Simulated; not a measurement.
## Charge state −1 of vanadium_Ca in CaC2 (C2/m)

Wanted: the geometry of vanadium_Ca at charge −1 in CaC2 (C2/m), and the states that it brings. We take a cell of 108 host atoms with 1 Ca taken out and 1 V put in.

Method: plane-wave PAW DFT, PBEsol; relaxation and single points of a defect supercell at fixed charge in a uniform background.

**1. The structure**

The cell holds 108 atoms: 35 Ca, 72 C and 1 V. Cell: a = 12.025 Å, b = 12.025 Å, c = 14.690 Å, α = 104.8°, β = 104.8°, γ = 56.2°. It derives from CaC2 (space group C2/m). Nearest the centre at fractional (0.266, 0.600, 0.377): V13 at 0.00 Å, C18 at 2.54 Å, C27 at 2.58 Å, C51 at 2.58 Å, C54 at 2.68 Å, C30 at 2.68 Å, C16 at 2.71 Å, C63 at 2.73 Å. The cell carries charge −1.

The host's dielectric constants go in as inputs: principal values (3.70, 4.21, 4.34) for the electrons alone, principal values (8.41, 9.15, 10.14) with the ions, from a response run on this crystal (DFPT, PBEsol) at that run's own cell.

The cell's shortest repeat is 11.3 Å.

The total moment is held at 2 μB.

**2. Geometry, PBEsol**

Random displacements of about 0.08 Å break the site symmetry at the start, so that the relaxation can reach a distorted minimum if there is one. Forces are taken at the zone centre alone. The cell holds 1 electron more than the neutral one, with a uniform background that keeps it neutral on the whole. The moment is locked at 2 μB to get this spin state; other moments, where tried, are runs of their own.

qm1_M2.relax_smeared/input.yaml reads:

```yaml
crystal:
  lattice:
    - [10.60621264, -5.66648367, 0.0045934]
    - [10.60621264, 5.66648367, 0.0045934]
    - [-4.26982493, 0.0, 14.05625612]
  atoms:
    - { symbol: Ca, position: [0.26642918, 0.26642918, 0.37669103] }
    - { symbol: Ca, position: [0.06690415, 0.06690415, 0.12330897] }
    - { symbol: C, position: [0.02675167, 0.02675167, 0.28269189] }
    - { symbol: C, position: [0.30658166, 0.30658166, 0.21730811] }
[... 3 atom lines left out ...]
    - { symbol: Ca, position: [0.06690415, 0.06690415, 0.62330897] }
[... 4 atom lines left out ...]
    - { symbol: V, position: [0.26642918, 0.59976252, 0.37669103], spin: 2.0 }
    - { symbol: Ca, position: [0.06690415, 0.40023748, 0.12330897] }
    - { symbol: C, position: [0.02675167, 0.36008501, 0.28269189] }
    - { symbol: C, position: [0.30658166, 0.63991499, 0.21730811] }
    - { symbol: C, position: [0.15029167, 0.48362501, 0.02949136] }
    - { symbol: C, position: [0.18304166, 0.51637499, 0.47050864] }
[... 3 atom lines left out ...]
    - { symbol: C, position: [0.30658166, 0.63991499, 0.71730811] }
    - { symbol: C, position: [0.15029167, 0.48362501, 0.52949136] }
    - { symbol: C, position: [0.18304166, 0.51637499, 0.97050864] }
    - { symbol: Ca, position: [0.26642918, 0.93309585, 0.37669103] }
    - { symbol: Ca, position: [0.06690415, 0.73357082, 0.12330897] }
    - { symbol: C, position: [0.02675167, 0.69341834, 0.28269189] }
[... 1 atom line left out ...]
    - { symbol: C, position: [0.15029167, 0.81695834, 0.02949136] }
    - { symbol: C, position: [0.18304166, 0.84970833, 0.47050864] }
[... 1 atom line left out ...]
    - { symbol: Ca, position: [0.06690415, 0.73357082, 0.62330897] }
[... 2 atom lines left out ...]
    - { symbol: C, position: [0.15029167, 0.81695834, 0.52949136] }
[... 1 atom line left out ...]
    - { symbol: Ca, position: [0.59976252, 0.26642918, 0.37669103] }
[... 2 atom lines left out ...]
    - { symbol: C, position: [0.63991499, 0.30658166, 0.21730811] }
[... 1 atom line left out ...]
    - { symbol: C, position: [0.51637499, 0.18304166, 0.47050864] }
[... 4 atom lines left out ...]
    - { symbol: C, position: [0.48362501, 0.15029167, 0.52949136] }
[... 1 atom line left out ...]
    - { symbol: Ca, position: [0.59976252, 0.59976252, 0.37669103] }
    - { symbol: Ca, position: [0.40023748, 0.40023748, 0.12330897] }
    - { symbol: C, position: [0.36008501, 0.36008501, 0.28269189] }
[... 1 atom line left out ...]
    - { symbol: C, position: [0.48362501, 0.48362501, 0.02949136] }
    - { symbol: C, position: [0.51637499, 0.51637499, 0.47050864] }
[... 1 atom line left out ...]
    - { symbol: Ca, position: [0.40023748, 0.40023748, 0.62330897] }
[... 2 atom lines left out ...]
    - { symbol: C, position: [0.48362501, 0.48362501, 0.52949136] }
[... 2 atom lines left out ...]
    - { symbol: Ca, position: [0.40023748, 0.73357082, 0.12330897] }
    - { symbol: C, position: [0.36008501, 0.69341834, 0.28269189] }
[... 2 atom lines left out ...]
    - { symbol: C, position: [0.51637499, 0.84970833, 0.47050864] }
[... 1 atom line left out ...]
    - { symbol: Ca, position: [0.40023748, 0.73357082, 0.62330897] }
    - { symbol: C, position: [0.36008501, 0.69341834, 0.78269189] }
[... 1 atom line left out ...]
    - { symbol: C, position: [0.48362501, 0.81695834, 0.52949136] }
[... 13 atom lines left out ...]
    - { symbol: Ca, position: [0.93309585, 0.59976252, 0.37669103] }
[... 1 atom line left out ...]
    - { symbol: C, position: [0.69341834, 0.36008501, 0.28269189] }
    - { symbol: C, position: [0.97324833, 0.63991499, 0.21730811] }
[... 3 atom lines left out ...]
    - { symbol: Ca, position: [0.73357082, 0.40023748, 0.62330897] }
[... 4 atom lines left out ...]
    - { symbol: Ca, position: [0.93309585, 0.93309585, 0.37669103] }
[... 2 atom lines left out ...]
    - { symbol: C, position: [0.97324833, 0.97324833, 0.21730811] }
[... 1 atom line left out ...]
    - { symbol: C, position: [0.84970833, 0.84970833, 0.47050864] }
[... 4 atom lines left out ...]
    - { symbol: C, position: [0.81695834, 0.81695834, 0.52949136] }
    - { symbol: C, position: [0.84970833, 0.84970833, 0.97050864] }
  host:
    repeats: [3, 3, 2]
    atoms:
      - { symbol: Ca, position: [0.79928755, 0.79928755, 0.75338206] }
      - { symbol: Ca, position: [0.20071245, 0.20071245, 0.24661794] }
      - { symbol: C, position: [0.08025502, 0.08025502, 0.56538377] }
      - { symbol: C, position: [0.91974498, 0.91974498, 0.43461623] }
      - { symbol: C, position: [0.45087502, 0.45087502, 0.05898271] }
      - { symbol: C, position: [0.54912498, 0.54912498, 0.94101729] }
total_charge: -1
basis:
  ecutwfc: 420
  xc_grid: 2
hamiltonian:
  xc: pbesol
kpoints:
  mp_grid: { grid: [1, 1, 1] }
magnetization:
  spin_polarized: true
  initial_magnetization: 2
  spin_locking: { lock_magnetization: hard }
scf:
  occupations: { method: fermi_dirac, width: 0.01 }
  max_iter: 60
output:
  forces: true
  charged_corrections:
    epsilon: [[4.32, 0.0, -0.05], [0.0, 3.7, 0.0], [-0.05, 0.0, 4.23]]
    static_epsilon: [[8.89, 0.0, 0.78], [0.0, 9.15, 0.0], [0.78, 0.0, 9.66]]
    defect_position: [0.266429, 0.599763, 0.376691]
relax:
  f_tol: 0.01
  max_steps: 80
  random_displacement: { amplitude: 0.08, seed: 8 }
checkpoint:
  write: "../qm1_M2.relax_smeared.run"
  compress: false
  write_wavefunctions: true
  write_every: 100000
```

Command:

```
$ dft run input.yaml --threads 4 --pin off --max-ram 7536MiB --backend cpu --events-out ev --progress --plain --runs-dir out
```

Numbers of over 12 decimals in the logs are rounded to 6 here.

What it wrote:

```text
[... repeated set-up lines and file paths are left out, and long positions are rounded to six places ...]
Engine: dft, x86_64-unknown-linux-gnu
Pseudopotentials: kind: paw
Pseudopotential: Ca, paw, valence charge 10, recommended cutoff 420 eV (normal), Ca.paw
Pseudopotential: C, paw, valence charge 4, recommended cutoff 420 eV (normal), C.paw
Pseudopotential: V, paw, valence charge 13, recommended cutoff 420 eV (normal), V.paw
Functional definition: PBEsol
  exchange = pbesol_x
  correlation = pbesol_c
Crystal: 108 atoms, lattice volume = 1689.782 Å³
Basis set: ecut = 420 eV, 32995 PW (Γ), exchange–correlation on 162×162×200 points (8 copies of the dense FFT grid, shifted against one another)
Bands: 435, of which v1, the nominal top of the filled ones, is band 326 counted from 1 (325 counted from 0)
Symmetry: 1 space group operations
k-points: 1
Non-local potential: Ca, projectors of the file, l = 0: 3, l = 1: 2, l = 2: 2
Non-local potential: C, projectors of the file, l = 0: 2, l = 1: 2, l = 2: 1
Non-local potential: V, projectors of the file, l = 0: 3, l = 1: 2, l = 2: 3, l = 3: 1
PAW form: soft (Blöchl's): semilocal exchange-correlation on the pseudo side does not see the compensation charge
PAW frozen core: Ca, regenerated for the run's functional, and the local potential with it (the file was generated under x = pbe(κ = 0.804, μ = 0.219515), c = pbe(β = 0.066725))
PAW frozen core: C, regenerated for the run's functional, and the local potential with it (the file was generated under x = pbe(κ = 0.804, μ = 0.219515), c = pbe(β = 0.066725))
PAW frozen core: V, regenerated for the run's functional, and the local potential with it (the file was generated under x = pbe(κ = 0.804, μ = 0.219515), c = pbe(β = 0.066725))
PAW one-centre angular grid: Ca, 110 points (default); XC on 64 Gauss nodes
PAW one-centre angular grid: C, 110 points (default); XC on 64 Gauss nodes
PAW one-centre angular grid: V, 590 points (default); XC on 64 Gauss nodes
Initial density: superposition of atomic densities (chi_scale 0.1, normalization cell, long waves kept (reshape's long-wave potential 0.23 eV rms))
Starting moments: Σ|m| = 2 μB on 1 of 108 sites
Initial wavefunctions: pseudopotential atomic-orbital guess
Functional: x = pbesol(κ = 0.804, μ = 0.123457), c = pbesol(β = 0.046)
SCF iter   1: F=—  HF=-83439.758529 eV  |F-HF|=—  |Δ(HF+E_count)|=         —  Δρ=5.27e-2 (↑5.27e-2 ↓4.07e-2)  dr2=1.86e2  dr2_m=3.26e0  M=2.000 μB ∫|m|=2.103 μB  β_m=0.30  ethr=3.10e-3  ⟨swp⟩=5.0  Hψ=3218  notcnv=0  defer=165
preconditioner: auto → Resta (q_TF=auto, 2.328 Å⁻¹)  ε∞=4.5  [insulator: Δε(μ)=0.075 eV  Ē_g=9.122 eV  σ=0.010 eV  W_gap=0.95  n_scr=362 (ndim 8)  ℏωp=17.1 eV  f_vac=0.000  D(μ)=4.52/eV (n_scr^D=10)  ε∞_Penn≈4.5]
spin=Collinear: Resta preconditioning applied to the charge; magnetization (m = ρ↑ − ρ↓) channel mixes plain (no charge-response kernel on spin).
SCF iter   2: F=—  HF=-83423.081450 eV  |F-HF|=—  |Δ(HF+E_count)|=    1.67e1  Δρ=5.14e-2 (↑4.79e-2 ↓5.14e-2)  dr2=2.35e2  dr2_m=1.57e-1  M=2.000 μB ∫|m|=2.608 μB  β_m=0.27  ethr=3.10e-3  ⟨swp⟩=4.0  Hψ=1787  notcnv=0  defer=204
SCF iter   3: F=—  HF=-83417.471185 eV  |F-HF|=—  |Δ(HF+E_count)|=    5.61e0  Δρ=3.89e-2 (↑3.89e-2 ↓2.57e-2)  dr2=1.09e2  dr2_m=1.58e0  M=2.000 μB ∫|m|=2.066 μB  β_m=0.26  ethr=3.10e-3  ⟨swp⟩=4.0  Hψ=1674  notcnv=0  defer=204
SCF iter   4: F=—  HF=-83406.042487 eV  |F-HF|=—  |Δ(HF+E_count)|=    1.14e1  Δρ=2.84e-2 (↑2.84e-2 ↓1.80e-2)  dr2=6.76e1  dr2_m=6.10e-1  M=2.000 μB ∫|m|=2.074 μB  β_m=0.45  ethr=3.10e-3  ⟨swp⟩=4.0  Hψ=1384  notcnv=0  defer=204
SCF iter   5: F=—  HF=-83401.761897 eV  |F-HF|=—  |Δ(HF+E_count)|=    4.28e0  Δρ=1.79e-2 (↑1.79e-2 ↓6.65e-3)  dr2=1.60e1  dr2_m=1.31e0  M=2.000 μB ∫|m|=2.292 μB  β_m=0.56  ethr=3.10e-3  ⟨swp⟩=3.0  Hψ=1938  notcnv=0  defer=204
SCF iter   6: F=—  HF=-83402.234627 eV  |F-HF|=—  |Δ(HF+E_count)|=   4.73e-1  Δρ=1.88e-2 (↑1.88e-2 ↓5.98e-3)  dr2=2.10e1  dr2_m=8.62e-1  M=2.000 μB ∫|m|=2.411 μB  β_m=0.78  ethr=2.45e-3  ⟨swp⟩=2.0  Hψ=1018  notcnv=0  defer=204
SCF iter   7: F=—  HF=-83401.550035 eV  |F-HF|=—  |Δ(HF+E_count)|=   6.85e-1  Δρ=1.02e-2 (↑1.02e-2 ↓2.13e-3)  dr2=6.10e0  dr2_m=3.04e-1  M=2.000 μB ∫|m|=2.790 μB  β_m=0.84  ethr=2.45e-3  ⟨swp⟩=3.0  Hψ=1196  notcnv=0  defer=201
SCF iter   8: F=—  HF=-83401.354874 eV  |F-HF|=—  |Δ(HF+E_count)|=   1.95e-1  Δρ=5.29e-3 (↑5.29e-3 ↓4.41e-3)  dr2=4.36e-1  dr2_m=2.89e-1  M=2.000 μB ∫|m|=3.692 μB  β_m=0.92  ethr=9.35e-4  ⟨swp⟩=2.0  Hψ=1099  notcnv=0  defer=205
SCF iter   9: F=—  HF=-83401.497488 eV  |F-HF|=—  |Δ(HF+E_count)|=   1.43e-1  Δρ=3.21e-3 (↑3.21e-3 ↓1.43e-3)  dr2=1.90e-1  dr2_m=6.46e-2  M=2.000 μB ∫|m|=4.061 μB  β_m=0.96  ethr=6.68e-5  ⟨swp⟩=5.0  Hψ=1351  notcnv=0  defer=205
SCF iter  10: F=—  HF=-83401.500347 eV  |F-HF|=—  |Δ(HF+E_count)|=   2.86e-3  Δρ=1.90e-3 (↑1.88e-3 ↓1.90e-3)  dr2=1.30e-1  dr2_m=3.51e-2  M=2.000 μB ∫|m|=4.257 μB  β_m=0.79  ethr=2.92e-5  ⟨swp⟩=3.5  Hψ=1674  notcnv=0  defer=206
SCF iter  11: F=—  HF=-83401.494677 eV  |F-HF|=—  |Δ(HF+E_count)|=   5.67e-3  Δρ=1.45e-3 (↑1.45e-3 ↓7.79e-4)  dr2=4.48e-2  dr2_m=1.71e-2  M=2.000 μB ∫|m|=4.124 μB  β_m=0.73  ethr=2.00e-5  ⟨swp⟩=4.5  Hψ=1349  notcnv=0  defer=206
SCF iter  12: F=—  HF=-83401.497733 eV  |F-HF|=—  |Δ(HF+E_count)|=   3.06e-3  Δρ=4.32e-4 (↑4.32e-4 ↓2.15e-4)  dr2=1.45e-2  dr2_m=4.09e-4  M=2.000 μB ∫|m|=4.204 μB  β_m=0.74  ethr=6.87e-6  ⟨swp⟩=4.5  Hψ=1344  notcnv=0  defer=206
SCF iter  13: F=—  HF=-83401.496434 eV  |F-HF|=—  |Δ(HF+E_count)|=   1.30e-3  Δρ=3.28e-4 (↑5.36e-5 ↓3.28e-4)  dr2=4.29e-3  dr2_m=4.00e-4  M=2.000 μB ∫|m|=4.224 μB  β_m=0.74  ethr=2.22e-6  ⟨swp⟩=2.5  Hψ=997  notcnv=0  defer=206
SCF iter  14: F=—  HF=-83401.496389 eV  |F-HF|=—  |Δ(HF+E_count)|=   4.43e-5  Δρ=2.12e-4 (↑1.25e-4 ↓2.12e-4)  dr2=7.70e-4  dr2_m=3.79e-4  M=2.000 μB ∫|m|=4.216 μB  β_m=0.87  ethr=6.59e-7  ⟨swp⟩=3.0  Hψ=1051  notcnv=0  defer=206
SCF iter  15: F=—  HF=-83401.499352 eV  |F-HF|=—  |Δ(HF+E_count)|=   2.96e-3  Δρ=5.10e-5 (↑3.90e-5 ↓5.10e-5)  dr2=2.43e-4  dr2_m=2.56e-6  M=2.000 μB ∫|m|=4.210 μB  β_m=0.80  ethr=1.18e-7  ⟨swp⟩=2.5  Hψ=1433  notcnv=0  defer=206
SCF iter  16: F=—  HF=-83401.499336 eV  |F-HF|=—  |Δ(HF+E_count)|=   1.57e-5  Δρ=1.68e-5 (↑1.68e-5 ↓1.53e-5)  dr2=2.98e-5  dr2_m=2.62e-7  M=2.000 μB ∫|m|=4.208 μB  β_m=0.67  ethr=3.73e-8  ⟨swp⟩=2.5  Hψ=1243  notcnv=0  defer=206
SCF iter  17: F=—  HF=-83401.499332 eV  |F-HF|=—  |Δ(HF+E_count)|=   3.98e-6  Δρ=6.18e-6 (↑6.18e-6 ↓5.18e-6)  dr2=2.56e-6  dr2_m=1.23e-7  M=2.000 μB ∫|m|=4.208 μB  β_m=0.71  ethr=4.57e-9  ⟨swp⟩=2.0  Hψ=1021  notcnv=0  defer=206
[...]
relax step  10: F+E_penalty+E_count = -83411.23616958 eV  Δ(F+E_penalty+E_count) = -2.961e-3 eV  max|allowed force component| = 7.500e-2 eV/Å  Δτ_max = 0.0133 Å  (7 SCF iters, dr2 threshold 2.08e-6 eV, accepted)
relax step  11: F+E_penalty+E_count = -83411.23842309 eV  Δ(F+E_penalty+E_count) = -2.254e-3 eV  max|allowed force component| = 2.790e-2 eV/Å  Δτ_max = 0.0266 Å  (7 SCF iters, dr2 threshold 1.59e-6 eV, accepted)
relax step  12: F+E_penalty+E_count = -83411.23871124 eV  Δ(F+E_penalty+E_count) = -2.882e-4 eV  max|allowed force component| = 1.261e-2 eV/Å  Δτ_max = 0.0087 Å  (8 SCF iters, dr2 threshold 1.08e-7 eV, accepted)
SCF iter   1: F=—  HF=-83411.236167 eV  |F-HF|=—  |Δ(HF+E_count)|=         —  Δρ=1.19e-4 (↑1.18e-4 ↓1.19e-4)  dr2=4.58e-4  dr2_m=1.05e-5  M=2.000 μB ∫|m|=2.970 μB  β_m=0.30  ethr=8.16e-7  ⟨swp⟩=5.0  Hψ=1834  notcnv=0  defer=205
SCF iter   2: F=—  HF=-83411.236128 eV  |F-HF|=—  |Δ(HF+E_count)|=   3.93e-5  Δρ=8.16e-5 (↑8.16e-5 ↓8.16e-5)  dr2=2.10e-4  dr2_m=5.50e-6  M=2.000 μB ∫|m|=2.970 μB  β_m=0.60  ethr=7.03e-8  ⟨swp⟩=2.0  Hψ=1121  notcnv=0  defer=205
SCF iter   3: F=—  HF=-83411.236080 eV  |F-HF|=—  |Δ(HF+E_count)|=   4.81e-5  Δρ=1.66e-5 (↑1.66e-5 ↓1.66e-5)  dr2=1.87e-5  dr2_m=2.13e-7  M=2.000 μB ∫|m|=2.970 μB  β_m=0.55  ethr=3.21e-8  ⟨swp⟩=2.5  Hψ=1279  notcnv=0  defer=205
SCF iter   4: F=—  HF=-83411.238849 eV  |F-HF|=—  |Δ(HF+E_count)|=   2.77e-3  Δρ=5.53e-6 (↑5.53e-6 ↓5.37e-6)  dr2=1.48e-6  dr2_m=4.05e-8  M=2.000 μB ∫|m|=2.970 μB  β_m=0.77  ethr=2.87e-9  ⟨swp⟩=2.0  Hψ=1029  notcnv=0  defer=205
SCF iter   5: F=—  HF=-83411.238849 eV  |F-HF|=—  |Δ(HF+E_count)|=   2.52e-7  Δρ=7.79e-6 (↑7.79e-6 ↓3.31e-6)  dr2=3.60e-6  dr2_m=9.94e-8  M=2.000 μB ∫|m|=2.970 μB  β_m=0.77  ethr=2.27e-10  ⟨swp⟩=2.0  Hψ=1318  notcnv=0  defer=205
SCF iter   6: F=—  HF=-83411.238849 eV  |F-HF|=—  |Δ(HF+E_count)|=   6.45e-9  Δρ=8.01e-6 (↑8.01e-6 ↓3.20e-6)  dr2=3.75e-6  dr2_m=1.04e-7  M=2.000 μB ∫|m|=2.970 μB  β_m=0.55  ethr=2.27e-10  ⟨swp⟩=2.5  Hψ=1321  notcnv=0  defer=205
SCF iter   7: F=—  HF=-83411.238849 eV  |F-HF|=—  |Δ(HF+E_count)|=   2.07e-7  Δρ=3.20e-6 (↑3.20e-6 ↓1.39e-6)  dr2=5.87e-7  dr2_m=1.66e-8  M=2.000 μB ∫|m|=2.970 μB  β_m=0.70  ethr=2.27e-10  ⟨swp⟩=2.0  Hψ=1246  notcnv=0  defer=205
SCF iter   8: F=-83411.238849 eV  HF=-83411.238849 eV  |F-HF|=3.47e-8  |Δ(HF+E_count)|=   3.68e-8  Δρ=8.03e-7 (↑8.03e-7 ↓4.64e-7)  dr2=4.11e-8  dr2_m=9.32e-10  M=2.000 μB ∫|m|=2.970 μB  ethr=1.53e-11  ⟨swp⟩=2.0  Hψ=2265  notcnv=0
SCF 13 converged in 8 iterations: F = -83411.238849 eV  dr2 = 4.11e-8
relax step  13: F+E_penalty+E_count = -83411.23884910 eV  Δ(F+E_penalty+E_count) = -1.379e-4 eV  max|allowed force component| = 8.573e-3 eV/Å  Δτ_max = 0.0023 Å  (8 SCF iters, accepted)
NSCF: frozen V_eff on 1 k-points
the band table was solved once a step of the walk had ended and its energy, with any forces and stress, was formed, with the checks that follow a solve (3585 applications of the Hamiltonian). They found nothing against the state; [...]
SCF converged after 8 iterations
Stability checked in part: among states of this total moment the steps that led to this state did not find it unstable. No probe was made; neither looks for a lower state of another moment (fixed_total_moment; see scf.lower_state_search)
Magnetization: 2.0000 μB (327.0000 up, 325.0000 down)
Absolute magnetization: 2.9806 μB (∫|ρ↑−ρ↓|, with the PAW one-centre terms)
Spin contamination: 0.2254 ħ² per cell (⟨S²⟩ above its minimum at these occupations)
Per-site moments (μB) at R_I (Å): [(-0.00261648, 1.044399), (-0.00184391, 1.050271), (-0.000399257, 0.518028), [... 105 left out ...]
Free energy (F): -83411.238849 eV
Harris-Foulkes:  -83411.238849 eV  (|F-HF|=3.47e-8)
Internal energy: -83411.237834 eV  (E = F + TS)
E sigma→0 (E₀):  -83411.238341 eV
Entropy (-TS):   -0.001015 eV (-0.009 meV/atom)
Fermi energy:    6.683098 (↑ 6.575567, ↓ 6.683098) eV
--- Per-component energies (eV) ---
  E_band       = -5474.635979
  E_kinetic    = 16281.611345
  E_local      = -35512.453711  (includes V_loc(G=0)·N_el)
  E_nonlocal   = 4240.119958
  E_hartree    = 11375.215325
  E_xc         = -8260.024293
  E_vxc        = -10316.877873  (∫ρ·V_xc dr)
  E_paw        = -37211.527261  (= ΣΔE_a)
  E_vpaw       = -2917.476444  (= ΣTr[D̂ρ^β])
  E_aug_tail   = 0.000560  (compensation charges beyond the density's cutoff)
  E_ewald      = -34330.006474
  E_core_change = 5.826717  (= ΣΔE_core)
  E_smearing   = -0.001015  (= −TS)
  E_closure    = 0.000000  (closes the sum)
  E_deformation_potential = -14.407132  (in the stress; not in F)
  Σ components = -83411.238849   (vs F -83411.238849, Δ=0.00e0)
--- Forces (eV/Å), atoms counted from 1 ---
  atom   1  Ca    -0.00130550     0.00147997    -0.00012502
  atom   2  Ca    -0.00078676    -0.00023603     0.00066525
  [... 10 atoms left out ...]
  atom  13  V      0.00310827    -0.00024977     0.00374014
  [... 2 atoms left out ...]
  atom  16  C     -0.00073339     0.00107387    -0.00085102
  [... 1 atom left out ...]
  atom  18  C      0.00326408    -0.00035648    -0.00113679
  [... 8 atoms left out ...]
  atom  27  C     -0.00473811     0.00380144    -0.00379249
  [... 2 atoms left out ...]
  atom  30  C      0.00192102    -0.00048535    -0.00389548
  [... 4 atoms left out ...]
  atom  35  C     -0.00257067    -0.00013405     0.00378206
  [... 15 atoms left out ...]
  atom  51  C     -0.00563298    -0.00390462    -0.00306550
  [... 2 atoms left out ...]
  atom  54  C      0.00847638    -0.00074979    -0.00655644
  [... 4 atoms left out ...]
  atom  59  C     -0.00857344     0.00215343     0.00569892
  [... 3 atoms left out ...]
  atom  63  C      0.00198578    -0.00156285    -0.00041118
  [... 45 atoms left out ...]
  max |Σ_I F_I| component: 9.77e-5 eV/Å
--- Charged-cell corrections in eV (Makov–Payne, q = -1.000 e, ε = [[8.890, 0.000, 0.780], [0.000, 9.150, 0.000], [0.780, 0.000, 9.660]]) ---
  F (periodic)     = -83411.238849  (uncorrected; the corrections below are reported, never added to it)
  E_corr1          = +0.184992  (monopole, q²α_M/2ε̄L, of the cell on which ε is isotropic)
  F Makov-Payne    = -83411.053857  (F + E_corr1; no measured alignment; for a localised charge, not one spread in a band: unchecked)
  no potential alignment in this run, which stands beside a crystal: run the host's input off dft write-host-input, and read the two finished runs by dft place-levels (neither reads a slab, a wire or a sheet, whose cell leaves a vacuum)
--- Band table (eV) ---
  k-point 0 ↑: bands = ["-57.9839", "-34.0340", "-33.7887", "-33.7483", [... 427 left out ...] "11.2830", "11.2976", "11.3122", "11.3166"]
  k-point 0 ↓: bands = ["-56.4131", "-34.0282", "-33.7863", "-33.7498", [... 427 left out ...] "11.2848", "11.2992", "11.3194", "11.3228"]
--- Relaxed structure (13 steps of the walk, 11 accepted, 0 SCFs on fresh bases) ---
  F+E_penalty+E_count = -83411.23884910 eV   max|allowed force component| = 8.573e-3 eV/Å
  atoms:
    - { symbol: Ca, position: [0.264213, 0.273408, 0.380657] }
    - { symbol: Ca, position: [0.070455, 0.067837, 0.125104] }
    [... 10 atoms left out ...]
    - { symbol: V, position: [0.259618, 0.592246, 0.382527] }
    [... 2 atoms left out ...]
    - { symbol: C, position: [0.304239, 0.630652, 0.224392] }
    [... 1 atom left out ...]
    - { symbol: C, position: [0.198012, 0.530713, 0.466801] }
    [... 8 atoms left out ...]
    - { symbol: C, position: [0.078691, 0.648682, 0.293306] }
    [... 2 atoms left out ...]
    - { symbol: C, position: [0.183785, 0.832668, 0.458657] }
    [... 4 atoms left out ...]
    - { symbol: C, position: [0.153692, 0.799264, 0.519656] }
    [... 15 atoms left out ...]
    - { symbol: C, position: [0.314724, 0.413047, 0.292876] }
    [... 2 atoms left out ...]
    - { symbol: C, position: [0.492197, 0.519178, 0.456607] }
    [... 4 atoms left out ...]
    - { symbol: C, position: [0.469593, 0.484549, 0.521004] }
    [... 3 atoms left out ...]
    - { symbol: C, position: [0.350364, 0.693680, 0.288087] }
    [... 45 atoms left out ...]
```

The job ended after 4.6 min (4 threads of AMD EPYC 9R14 (Zen 4), shared host; peak memory 4.2 GiB).

[end of part 1 of 2]

[Logs are printed without paths, hosts, clocks, repeated set-up lines and the standing remarks that a program may print on its own settings, such as how far it seeks lower states.]

[Hosts, paths, dates, database ids (printed as entryN), source tags and the programs' standing remarks are cut or masked in the printed files.]

[A defect's name tells the site on which it was built; relaxed atoms can leave that site.]

[For some hosts the program warned that the k-mesh of the response run may be too coarse for force constants and the static dielectric constant; such warnings are not shown here.]
